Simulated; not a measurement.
# BAs (F-43m): largest Born charge in size, a third of the trace against strain, fitted and tested on a withheld row

System: BAs (F-43m), 1 B and 1 As in the cell. From the study “BAs (F-43m) under biaxial strain in the (111) plane”.

Method: DFT PBE, scalar-relativistic, plane waves, PAW; PAW set soft_1. Settings shared by all rows: cutoff 420 eV. Only the zone centre was solved, so an instability at another wavevector cannot show here.

Stress is positive in compression; energies are extrapolated to zero smearing, and E0 is that at rest; the axis is the normal of the plane; the edges not held and the atoms are relaxed in each cell.

The table, with one value held back:

| strain (%) | largest Born charge in size, a third of the trace (e) |
| --- | --- |
| -4 | ? |
| -3 | 0.5940 |
| -2 | 0.5439 |
| -1 | 0.4931 |
| 0 | 0.4413 |
| 1 | 0.3887 |
| 2 | 0.3353 |
| 3 | 0.2812 |
| 4 | 0.2260 |

Q: What largest Born charge in size, a third of the trace should the row at strain = -4 % hold? Fit a suitable law to the other rows.

**Law.** No simple law fixes how Z* follows the strain; it is smooth while the state stays the same, so a cubic is fitted. In symbols, Z* = c0 + c1 x + c2 x² + c3 x³, x in %, with largest Born charge in size, a third of the trace in e.

**Fit.** Least squares on 8 rows gives c0 = 0.441305, c1 = -0.052146, c2 = -4.1688e-4 and c3 = -2.5253e-7.

| strain (%) | computed | fit | computed − fit |
| --- | --- | --- | --- |
| -3 | 0.5940 | 0.59400 | 0.00000 |
| -2 | 0.5439 | 0.54393 | -0.00003 |
| -1 | 0.4931 | 0.49303 | 0.00007 |
| 0 | 0.4413 | 0.44131 | 0.00000 |
| 1 | 0.3887 | 0.38874 | -0.00004 |
| 2 | 0.3353 | 0.33534 | -0.00004 |
| 3 | 0.2812 | 0.28111 | 0.00009 |
| 4 | 0.2260 | 0.22603 | -0.00003 |

At zero strain Z* changes by -11.8 % for each percent of strain.

**Prediction.** At strain = -4 % the law predicts 0.64324 e. The computed value is 0.6433 e, within one unit of its last digit of the prediction. The row lies beyond the fitted rows, so this is an extrapolation. The miss is of the size of the rounding of the printed values.

Wall times in the study that this comes from, which may hold more runs than are used here (PBE, BAs, 2 atoms, cutoff 420 eV), all on 4 threads of Arm Neoverse V2, shared host:

| run | k-mesh | runs | wall time |
| --- | --- | --- | --- |
| cell relaxation | 10×10×10 | 1 | 2 s |
| cell relaxation | 12×12×12 | 9 | 2.5 to 7.9 s each |
| DFPT phonons | 12×12×12 | 9 | 19 to 26 s each |

[Hosts, paths, dates, database ids (printed as entryN), source tags and the programs' standing remarks are cut or masked in the printed files.]
